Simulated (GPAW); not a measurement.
Computed results, one entry a study.

```json
{"subject": "CaGaSiH (P3m1): one start, several treatments of the self-energy", "lattice_ang": [[4.0911, 0.0, 0.0], [-2.0455, 3.543, 0.0], [0.0, 0.0, 4.7628]], "atoms": [["Ca", 0.3333, 0.6667, 0.0], ["Ga", 0.0, 0.0, 0.5568], ["Si", 0.6667, 0.3333, 0.4337], ["H", 0.0, 0.0, 0.925]], "method": "DFT, LDA, plane waves, PAW (and 3 further levels or steps)", "program": "GPAW 26.7.0", "settings_of_one_run": "cutoff 600 eV, GPAW PAW setups 1.2.1 data release, 3×3×2 k-mesh, nbands 242", "cost": "6 runs, 2.8 min in all on 4 MPI ranks of Arm Neoverse V1, shared host (the runs of this entry)", "notes": "The cell and positions come from the Crystallography Open Database and are kept as given unless a step says otherwise. Limits: no spin-orbit coupling. Bands and cutoff are finite, so the gap is not at the basis limit. The miss can reach some tenths of an eV and take either sign; the mesh is an error of its own. The program warns of a poor linear fit in the extrapolation of some level, so the extrapolated values are rough. The 3×3×2 mesh is coarse for this cell, which bears on the long-range parts of exchange and screening.", "results": {"g0w0_godby_needs_plasmon_pole": "1.080 eV", "one_shot_hse06": "1.104 eV", "g0w0_extrapolated_in_the_cutoff": "1.199 eV", "one_shot_hartree_fock": "5.499 eV", "g0w0_full_frequency_hilbert_transform": "1.080 eV", "known_limits": "not at the basis limit; no spin-orbit coupling; coarse k mesh"}}
```

[Paths, hosts, dates, memory and timing lines, banners, echoed tables and standing remarks are left out of the program output.]

[Logs are printed without paths, hosts, clocks, repeated set-up lines and the standing remarks that a program may print on its own settings, such as how far it seeks lower states.]

[Runs of the session that timed out or met a known fault of the program may be left out.]

[Hosts, paths, dates, database ids (printed as entryN), source tags and the programs' standing remarks are cut or masked in the printed files.]
